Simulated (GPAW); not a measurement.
# How Ag2O absorbs and reflects light

Aim: the dielectric function of Ag2O, and the optical constants that follow from it. The cell comes from an older database entry, whose edges can differ from later determinations, mostly by under a per cent.

Method: DFT, PBE, plane-wave PAW (GPAW data sets), scalar-relativistic, RPA, optical limit, in GPAW 26.7.0.

The database entry behind the starting cell is an old determination (1922), so it need not match the best structure at ambient conditions.

## Step 1: Starting point

It takes space group Pn-3m (No. 224, cubic). The conventional cell has a = 4.718 Å, b = 4.718 Å, c = 4.718 Å, α = 90.00°, β = 90.00°, γ = 90.00°. Ag has 2 O at 2.04 Å nearest. O has 4 Ag at 2.04 Å nearest. Farther neighbours and most contacts between anions are not listed.

Structure file:

```cif
data_structure
_symmetry_space_group_name_H-M 'P 1'
_symmetry_Int_Tables_number 1
_cell_length_a 4.7180
_cell_length_b 4.7180
_cell_length_c 4.7180
_cell_angle_alpha 90.000
_cell_angle_beta 90.000
_cell_angle_gamma 90.000
_cell_volume 105.02
loop_
_atom_site_label
_atom_site_type_symbol
_atom_site_fract_x
_atom_site_fract_y
_atom_site_fract_z
_atom_site_occupancy
Ag1 Ag 0.75000 0.25000 0.75000 1
Ag2 Ag 0.75000 0.75000 0.25000 1
Ag3 Ag 0.25000 0.75000 0.75000 1
Ag4 Ag 0.25000 0.25000 0.25000 1
O5 O 0.50000 0.50000 0.50000 1
O6 O 0.00000 0.00000 0.00000 1
```

## Step 2: Bands for the response

At the fixed density, many empty bands are solved on the mesh of the response, since the spectrum sums over them.

This step: DFT, PBE, plane-wave PAW (GPAW data sets), scalar-relativistic, bands at fixed density (GPAW 26.7.0).

Input file nscf.py:

```python
from ase.dft.bandgap import bandgap
from gpaw import GPAW, FermiDirac

calc = GPAW('gs.gpw').fixed_density(kpts={'size': (7, 7, 7), 'gamma': True}, nbands=121, convergence={'bands': 115},
                                    occupations=FermiDirac(0.05), txt='nscf.txt')
print('gap (eV)', bandgap(calc, output=None)[0])
print('direct gap (eV)', bandgap(calc, direct=True, output=None)[0])
print('top band over the Fermi level (eV)', min(calc.get_eigenvalues(kpt=k)[114] for k in range(len(calc.get_ibz_k_points()))) - calc.get_fermi_level())
calc.write('full.gpw', mode='all')
```

The run is started by

```console
$ OMP_NUM_THREADS=1 python nscf.py
```

Numbers of over 12 decimals in the logs are rounded to 6 here.

Log:

```text
Diagonalizing LCAO Hamiltonian
Converting LCAO to pw mode
convergence criteria:
- Maximum integral of absolute [eigenst]ate change: 4e-08 eV^2 / valence electron
maximum number of iterations: 150

SCF iterations
|iter     |      energy | eigst |  dens |
|iter:   1||             | +3.45 |       |
|iter:   2||             | +2.22 |       |
|iter:   3||             | +1.25 |       |
|iter:   4||             | +0.28 |       |
|iter:   5||             | -0.50 |       |
|iter:   6||             | -1.12 |       |
|iter:   7||             | -1.71 |       |
|iter:   8||             | -2.22 |       |
|iter:   9||             | -2.76 |       |
|iter:  10||             | -3.27 |       |
|iter:  11||             | -3.82 |       |
|iter:  12||             | -4.33 |       |
|iter:  13||             | -4.89 |       |
|iter:  14||             | -5.44 |       |
|iter:  15||             | -6.01 |       |
|iter:  16||             | -6.55 |       |
|iter:  17||             | -7.03 |       |
|iter:  18||             | -7.53c|       |
SCF steps: 18
  __  _  _
 | _ |_)|_||  |
 |__||  | ||/\| - 26.7.0

Versions:
  Python: 3.12.14
  ASE:    3.29.0
  Numpy:  2.5.5
  Scipy:  1.18.1
  Libxc:  7.0.0

Input parameters:
  mode=PW(ecut=500.0),
  convergence={'bands': 115},
  gpts=array([25, 25, 25]),
  kpts=MonkhorstPack(size=(7, 7, 7), gamma=True),
  maxiter=150,
  nbands=121,
  occupations=Occupations(name='fermi-dirac', width=0.05, fixmagmom=False),
  parallel={},
  xc=XC(name='PBE')

--- standard output ---
gap (eV) 0.0
direct gap (eV) 0.0
top band over the Fermi level (eV) 40.754643
```

It took 3.5 min on 1 thread of Arm Neoverse V1, shared host; peak memory 0.3 GiB.

## Step 3: Dielectric function, RPA

Transitions between filled and empty bands, summed over the zone, give the optical response, so mesh, band count and broadening shape it.

The induced potential is part of this response.

This step: DFT, PBE, plane-wave PAW (GPAW data sets), scalar-relativistic, RPA, optical limit (GPAW 26.7.0).

Input file df.py:

```python
from gpaw.response.df import DielectricFunction

df = DielectricFunction('full.gpw', frequencies={'type': 'nonlinear', 'domega0': 0.03, 'omega2': 8},
                        ecut=50,
                        eta=0.15,
                        nbands=115,
                        rate=0.05,
                        txt='df.txt')
for direction in ['x']:
    df.get_dielectric_function(xc='RPA', direction=direction, filename=f'df_{direction}.csv')
```

The run is started by

```console
$ OMP_NUM_THREADS=1 python df.py
```

Log:

```text
Using integrator: PointIntegrator
NonLinearFrequencyDescriptor(from 0.000 to 98.221 eV, 539 points)
Nonperiodic BCs:  [False False False]
Using integrator: PointIntegrator
NonLinearFrequencyDescriptor(from 0.000 to 98.221 eV, 539 points)
Nonperiodic BCs:  [False False False]
Using integrator: PointIntegrator

Calculating chi0 body with:
    Ground state adapter containing:
    Number of spins: 1
    Number of kpoints: 343
    Number of irreducible kpoints: 20
    Number of completely occupied states: 37
    Number of partially occupied states: 41

    Linear response parametrization:
    q_c: [0.0, 0.0, 0.0]
    Number of frequency points: 539
    Planewave cutoff: 50.0
    Number of bands: 115
    Number of planewaves: 81
    Broadening (eta): 0.15

Integrating chi0 body.

Symmetries of q_c:
    Direct symmetries (Uq -> q): 24
    Indirect symmetries (TUq -> q): 24
In total 48 allowed symmetries.

20 groups of equivalent kpoints. 94.169096% reduction.

Integral kind: spectral function

Calculating chi0 optical extensions with:
    Ground state adapter containing:
    Number of spins: 1
    Number of kpoints: 343
    Number of irreducible kpoints: 20
    Number of completely occupied states: 37
    Number of partially occupied states: 41

    Linear response parametrization:
    Number of frequency points: 539
    Planewave cutoff: 50.0
    Number of bands: 115
    Number of planewaves: 81
    Broadening (eta): 0.15
Integrating chi0 head and wings.

Symmetries of q_c:
    Direct symmetries (Uq -> q): 24
    Indirect symmetries (TUq -> q): 24
In total 48 allowed symmetries.

20 groups of equivalent kpoints. 94.169096% reduction.

Integral kind: spectral function wings

Calculating drude chi0 with:
    Number of frequency points:539
    Plasma frequency decay rate: 0.05 eV

    Ground state adapter containing:
    Number of spins: 1
    Number of kpoints: 343
    Number of irreducible kpoints: 20
    Number of completely occupied states: 37
    Number of partially occupied states: 41

Symmetries of q_c:
    Direct symmetries (Uq -> q): 24
    Indirect symmetries (TUq -> q): 24
In total 48 allowed symmetries.

20 groups of equivalent kpoints. 94.169096% reduction.

Integral kind: intraband
Plasma frequency:
[[0.3-0.j 0. +0.j 0. +0.j]
 [0. +0.j 0.3-0.j 0. -0.j]
 [0. -0.j 0. +0.j 0.3-0.j]]
```

Run time: 37 s. Hardware: 1 thread; peak memory 0.41 GiB.

The Im ε, E ∥ x has structure finer than the step of the table below, so its rows give means over 0.5 eV, whole bins alone (the curve runs from 0.305 to 14.0 eV). Peaks (eV: height): 3.38: 11.4, 4.38: 8.41.

Sum at mesh points, not converged in k. The Im ε, E ∥ x by photon energy; means over each step:

| photon energy (eV) | Im ε, E ∥ x |
| --- | --- |
| 1.0 | 0.220 |
| 1.5 | 0.467 |
| 2.0 | 1.49 |
| 2.5 | 3.48 |
| 3.0 | 8.00 |
| 3.5 | 10.6 |
| 4.0 | 6.90 |
| 4.5 | 7.25 |
| 5.0 | 4.77 |
| 5.5 | 4.13 |
| 6.0 | 3.48 |
| 6.5 | 3.08 |
| 7.0 | 2.87 |
| 7.5 | 2.51 |
| 8.0 | 2.21 |
| 8.5 | 1.74 |
| 9.0 | 1.57 |
| 9.5 | 1.50 |
| 10.0 | 1.48 |
| 10.5 | 1.21 |
| 11.0 | 1.33 |
| 11.5 | 1.23 |
| 12.0 | 1.07 |
| 12.5 | 1.11 |
| 13.0 | 0.985 |
| 13.5 | 0.806 |

Values under 1 per cm are given as 1; sum at mesh points, not converged in k. The absorption coefficient, E ∥ x by photon energy:

| photon energy (eV) | absorption coefficient, E ∥ x (1/cm) |
| --- | --- |
| 0.5 | 2668 |
| 1.0 | 3967 |
| 1.5 | 12100 |
| 2.0 | 49734 |
| 2.5 | 1.3e5 |
| 3.0 | 3.5e5 |
| 3.5 | 7.1e5 |
| 4.0 | 5.9e5 |
| 4.5 | 9.1e5 |
| 5.0 | 7.9e5 |
| 5.5 | 8.2e5 |
| 6.0 | 7.9e5 |
| 6.5 | 8.2e5 |
| 7.0 | 8.0e5 |
| 7.5 | 8.4e5 |
| 8.0 | 8.8e5 |
| 8.5 | 7.5e5 |
| 9.0 | 7.8e5 |
| 9.5 | 7.3e5 |
| 10.0 | 7.9e5 |
| 10.5 | 6.8e5 |
| 11.0 | 7.4e5 |
| 11.5 | 7.8e5 |
| 12.0 | 6.7e5 |
| 12.5 | 7.5e5 |
| 13.0 | 7.4e5 |
| 13.5 | 5.8e5 |

The loss function −Im 1/ε at q → 0, E ∥ x has structure finer than the step of the table below, so its rows give means over 0.25 eV, whole bins alone (the curve runs from 0.305 to 14.0 eV). Peaks (eV: height): 10.377: 0.757, 11.787: 0.833, 13.254: 0.895.

Sum at mesh points, not converged in k. Loss function −Im 1/ε at q → 0, E ∥ x against energy loss; means over each step:

| energy loss (eV) | loss function −Im 1/ε at q → 0, E ∥ x |
| --- | --- |
| 0.50 | 0.00645 |
| 0.75 | 0.00402 |
| 1.00 | 0.00415 |
| 1.25 | 0.00528 |
| 1.50 | 0.00710 |
| 1.75 | 0.0104 |
| 2.00 | 0.0170 |
| 2.25 | 0.0246 |
| 2.50 | 0.0296 |
| 2.75 | 0.0350 |
| 3.00 | 0.0449 |
| 3.25 | 0.0606 |
| 3.50 | 0.0823 |
| 3.75 | 0.118 |
| 4.00 | 0.141 |
| 4.25 | 0.116 |
| 4.50 | 0.132 |
| 4.75 | 0.188 |
| 5.00 | 0.205 |
| 5.25 | 0.232 |
| 5.50 | 0.234 |
| 5.75 | 0.272 |
| 6.00 | 0.286 |
| 6.25 | 0.303 |
| 6.50 | 0.323 |
| 6.75 | 0.353 |
| 7.00 | 0.343 |
| 7.25 | 0.361 |
| 7.50 | 0.403 |
| 7.75 | 0.411 |
| 8.00 | 0.451 |
| 8.25 | 0.529 |
| 8.50 | 0.584 |
| 8.75 | 0.547 |
| 9.00 | 0.647 |
| 9.25 | 0.662 |
| 9.50 | 0.603 |
| 9.75 | 0.606 |
| 10.00 | 0.639 |
| 10.25 | 0.716 |
| 10.50 | 0.733 |
| 10.75 | 0.654 |
| 11.00 | 0.626 |
| 11.25 | 0.679 |
| 11.50 | 0.705 |
| 11.75 | 0.806 |
| 12.00 | 0.713 |
| 12.25 | 0.699 |
| 12.50 | 0.738 |
| 12.75 | 0.780 |
| 13.00 | 0.808 |
| 13.25 | 0.877 |
| 13.50 | 0.790 |
| 13.75 | 0.693 |

The Im ε, E ∥ x has structure finer than the step of the table below, so its rows give means over 0.5 eV, whole bins alone (the curve runs from 0.305 to 14.0 eV). Peaks (eV: height): without local fields 3.38: 12.0, 4.38: 9.09; with local fields 3.38: 11.4, 4.38: 8.41.

Sum at mesh points, not converged in k. Table of Im ε, E ∥ x by photon energy; means over each step:

| photon energy (eV) | without local fields | with local fields |
| --- | --- | --- |
| 1.0 | 0.232 | 0.220 |
| 1.5 | 0.498 | 0.467 |
| 2.0 | 1.61 | 1.49 |
| 2.5 | 3.81 | 3.48 |
| 3.0 | 8.65 | 8.00 |
| 3.5 | 11.1 | 10.6 |
| 4.0 | 7.33 | 6.90 |
| 4.5 | 7.66 | 7.25 |
| 5.0 | 4.96 | 4.77 |
| 5.5 | 4.35 | 4.13 |
| 6.0 | 3.69 | 3.48 |
| 6.5 | 3.27 | 3.08 |
| 7.0 | 3.09 | 2.87 |
| 7.5 | 2.68 | 2.51 |
| 8.0 | 2.35 | 2.21 |
| 8.5 | 1.88 | 1.74 |
| 9.0 | 1.71 | 1.57 |
| 9.5 | 1.66 | 1.50 |
| 10.0 | 1.62 | 1.48 |
| 10.5 | 1.36 | 1.21 |
| 11.0 | 1.50 | 1.33 |
| 11.5 | 1.39 | 1.23 |
| 12.0 | 1.22 | 1.07 |
| 12.5 | 1.26 | 1.11 |
| 13.0 | 1.12 | 0.985 |
| 13.5 | 0.944 | 0.806 |

The reflectivity at normal incidence, E ∥ x has structure finer than the step of the table below, so its rows give means over 0.5 eV, whole bins alone (the curve runs from 0.305 to 14.0 eV). Peaks (eV: height): 3.51: 39.4, 4.52: 38.7.

Sum at mesh points, not converged in k. Reflectivity at normal incidence, E ∥ x against photon energy; means over each step:

| photon energy (eV) | reflectivity at normal incidence, E ∥ x (%) |
| --- | --- |
| 1.0 | 20.8 |
| 1.5 | 22.8 |
| 2.0 | 25.8 |
| 2.5 | 28.9 |
| 3.0 | 34.8 |
| 3.5 | 38.5 |
| 4.0 | 31.2 |
| 4.5 | 36.6 |
| 5.0 | 30.3 |
| 5.5 | 27.8 |
| 6.0 | 25.2 |
| 6.5 | 23.7 |
| 7.0 | 22.0 |
| 7.5 | 21.9 |
| 8.0 | 22.1 |
| 8.5 | 17.5 |
| 9.0 | 16.1 |
| 9.5 | 12.3 |
| 10.0 | 13.2 |
| 10.5 | 10.3 |
| 11.0 | 9.95 |
| 11.5 | 10.6 |
| 12.0 | 8.07 |
| 12.5 | 8.70 |
| 13.0 | 8.24 |
| 13.5 | 5.61 |

From ε follow the optical constants at some laser and lamp lines:

| wavelength (nm) | n | k | R (%) | 1/α |
| --- | --- | --- | --- | --- |
| 1550 | 2.63 | 0.035 | 20.2 | 3.5 µm |
| 1064 | 2.71 | 0.048 | 21.3 | 1.8 µm |
| 633 | 3.02 | 0.234 | 25.5 | 216 nm |
| 405 | 3.46 | 1.289 | 35.7 | 25 nm |
| 365 | 3.00 | 1.902 | 38.8 | 15 nm |
| 308 | 2.12 | 1.414 | 27.7 | 17 nm |
| 248 | 1.59 | 1.552 | 30.2 | 13 nm |

A polished face would reflect 27 % of daylight and look grey (CIE x = 0.298, y = 0.313 under D65).

## Step 4: Results

At this level (PBE, RPA) Ag2O is a metal. The mesh is too coarse to trust the carriers' weight, the reflectivity or the colour to better than tens of per cent. A polished face would reflect 27 % of daylight and look grey (CIE x = 0.298, y = 0.313 under D65). The carriers' damping of 0.05 eV is typed, not computed; it shapes the response at the lowest energies. The run has no spin polarisation; magnetic order or correlation, untested here, could change the spectrum. In this version of GPAW the matrix elements of the optical limit are incomplete, which can lower ε − 1 by up to a tenth where first-row anions or d states rule, and shift it by more in d metals. GPAW's carrier term has the form −ωp²/(ω + i·rate)², which damps like twice the rate and fails at low energy, so the curves leave the lowest energies out. The sum runs over mesh points 0.19 Å⁻¹ apart with no interpolation, so peaks are partly noise of the mesh, and the Drude plasma energy, a sum over the Fermi surface, isn't converged.

[Machine, clock and banner lines and Python warnings are left out of the logs.]

[Logs are printed without paths, hosts, clocks, repeated set-up lines and the standing remarks that a program may print on its own settings, such as how far it seeks lower states.]

[Hosts, paths, dates, database ids (printed as entryN), source tags and the programs' standing remarks are cut or masked in the printed files.]
